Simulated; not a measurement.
## Co in P-3m1, not its usual structure: which magnetic order is lowest: cost of one run

PBEsol; plane-wave spin-polarised DFT, collinear, default PAW files, self-consistent single point. The cell holds 4 atoms.

This is not the structure that Co takes at ambient pressure and room temperature; it is a model or a phase of other conditions.

The cell is doubled to 4 atoms to hold this order.

Contents of input.yaml:

```yaml
crystal:
  lattice:
    - [2.4873648738, 0.0, 0.0]
    - [-2.4873648738, 4.3082423384, 0.0]
    - [-1.2436824369, 2.1541211692, 4.0632895034]
  atoms:
    - { symbol: Co, position: [0.66666667, 0.036736165, 0.259861], spin: 2.0 }
    - { symbol: Co, position: [0.66666667, 0.536736165, 0.259861], spin: -2.0 }
    - { symbol: Co, position: [0.33333333, 0.963263835, 0.740139], spin: -2.0 }
    - { symbol: Co, position: [0.33333333, 0.463263835, 0.740139], spin: 2.0 }
magnetization:
  spin_polarized: true
kpoints:
  mp_grid: { grid: [15, 15, 15] }
hamiltonian:
  xc: pbesol
scf:
  occupations: { method: fermi_dirac, width: 0.1 }
  lower_state_search: "off"
checkpoint:
  write: ground.run
  compress: false
  write_wavefunctions: false
  write_every: 100000
```

Launch:

```console
dft run input.yaml --threads 4 --pin off --max-ram 8192MiB --backend cpu --events-out ev --progress --plain --runs-dir out
```

The cutoff in use is 420 eV. For reference, a run of the same kind (4 atoms, 298 k-points, 46 bands, 819 plane waves and two spins; 26 SCF cycles) took 19 s and 0.86 GiB on the same hardware.

Q: Estimate wall time and peak memory on 4 threads of Arm Neoverse V2, shared host.

A cutoff of 420 eV is a sphere of radius 10.5 Å⁻¹, so a cell of 44 Å³ holds about V·G³/6π² = 851 plane waves. Symmetry cuts the 15×15×15 mesh from 3375 to 904 points. The run has 904 k-points, 46 bands, 823 plane waves and two spins. Taking the work of a cycle as k-points × spins × bands × plane waves, that is 3 times the reference, or 58 s at the reference's 26 cycles. The run needed 21 SCF cycles, which makes it about 47 s. One copy of the wavefunctions takes 1 GiB at 16 bytes a coefficient, against 0.33 GiB in the reference; grids, projectors and work arrays come on top. Measured: about 44 s, with a peak of 2 GiB. The estimate holds within 25 %.

[Logs and program files are shortened in this print: banners, set-up blocks, solver, clock and traceback lines can be left out without a mark of their own.]

[Logs are printed without paths, hosts, clocks, repeated set-up lines and the standing remarks that a program may print on its own settings, such as how far it seeks lower states.]

[Hosts, paths, dates, database ids (printed as entryN), source tags and the programs' standing remarks are cut or masked in the printed files.]

[Where a cell is said to come from a database of computed structures, the database is the Materials Project.]
